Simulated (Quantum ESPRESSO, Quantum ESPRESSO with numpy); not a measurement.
Computed results, one entry a study.

```json
{"subject": "What limits the mobility in CdTe", "lattice_ang": [[0.0, 3.205, 3.205], [3.205, 0.0, 3.205], [3.205, 3.205, 0.0]], "atoms": [["Cd", 0.0, 0.0, 0.0], ["Te", 0.25, 0.25, 0.25]], "method": "DFT LDA, scalar-relativistic, plane waves, GBRV ultrasoft pseudopotentials", "program": "Quantum ESPRESSO 7.5 and Quantum ESPRESSO with numpy post-processing", "settings_of_one_run": "cutoff 40 Ry, 8×8×8 k-mesh, fixed occupations, acoustic sum rule “simple”, q direction (1, 0, 0)", "notes": "The database entry behind the starting cell differs from later determinations by our own check (an axis about 1.1 % short against later determinations). The continuum model cannot tell whether a carrier traps itself on a few atoms, as holes do in many halides and oxides. Two models stand side by side: the polaron model dresses the carrier and counts polar modes alone, while the relaxation-time model keeps the bare mass and adds acoustic and impurity scattering, so their mobilities need not agree. Hellwarth’s formula also reads low where kT is well under the phonon energy, by about 3kT/2ħω. These are closed-form models on parabolic, isotropic bands, good for trends. They leave out intervalley, optical deformation and piezoelectric scattering, so where polar coupling is weak the mobilities can be several times too high, for holes up to ten times. Semilocal functionals usually give gaps that are too small, and light masses that are too light along with them. Spin–orbit coupling is left out, which can shift and split bands of the heavier elements.", "results": {"electron_polaron": "α = 0.089, binding 1.87 meV, Hellwarth mobility (polar modes) 8780 cm²/Vs at 300 K", "hole_polaron": "α = 0.331, binding 6.99 meV, Hellwarth mobility (polar modes) 214 cm²/Vs at 300 K", "electron_mobility_model_300_k_1e17_cm_minus3": "6950 cm²/Vs", "hole_mobility_model_300_k_1e17_cm_minus3": "143 cm²/Vs", "electron_hydrogenic_level": "3.19 meV, effective-mass donor or acceptor, conductivity mass and static constant", "electron_bohr_radius": "156 Å", "hole_hydrogenic_level": "33.8 meV, effective-mass donor or acceptor, conductivity mass and static constant", "hole_bohr_radius": "14.7 Å", "froehlich_estimate_of_the_gap_shift": "-8.8 meV, zero-point, weak-coupling estimate", "wannier_exciton_binding": "4.39, 2.91 meV, with eps_inf and with eps_static"}}
```

Wall times in the study that this comes from, which may hold more runs than are used here (LDA, CdTe, 2 atoms, cutoff 40 Ry), on shared hosts:

| program | run | k-mesh | dense mesh | hardware | runs | wall time |
| --- | --- | --- | --- | --- | --- | --- |
| Quantum ESPRESSO's pw.x | SCF | 6×6×6 | – | 4 MPI ranks of Arm Neoverse V2 | 5 | 3.1 to 6.3 s each |
| Quantum ESPRESSO's pw.x | SCF | 8×8×8 | – | 4 MPI ranks of Arm Neoverse V2 | 1 | 6 s |
| Quantum ESPRESSO's pw.x | states at fixed density | 18×18×18 | 18×18×18 | 4 MPI ranks of Arm Neoverse V2 | 1 | 30 s |
| Quantum ESPRESSO's pw.x | bands at fixed density | – | – | 4 MPI ranks of Arm Neoverse V2 | 8 | 1.4 to 15 s each |
| Quantum ESPRESSO's pw.x | relaxation of atoms | 6×6×6 | – | 4 MPI ranks of Arm Neoverse V2 | 2 | 19 to 21 s each |
| Quantum ESPRESSO's ph.x | phonons by linear response | 8×8×8 | – | 4 MPI ranks of Arm Neoverse V2 | 1 | 80 s |
| Quantum ESPRESSO's dynmat.x | zone-centre modes, IR and Raman | 8×8×8 | – | 1 thread of Arm Neoverse V2 | 2 | 0.47 s each |

Each time is that of one step. Some steps read the files of earlier runs, which need not all be listed here.

[Launcher and loader lines and one remark on files are left out of these logs.]

[Logs are printed without paths, hosts, clocks, repeated set-up lines and the standing remarks that a program may print on its own settings, such as how far it seeks lower states.]

[Hosts, paths, dates, database ids (printed as entryN), source tags and the programs' standing remarks are cut or masked in the printed files.]
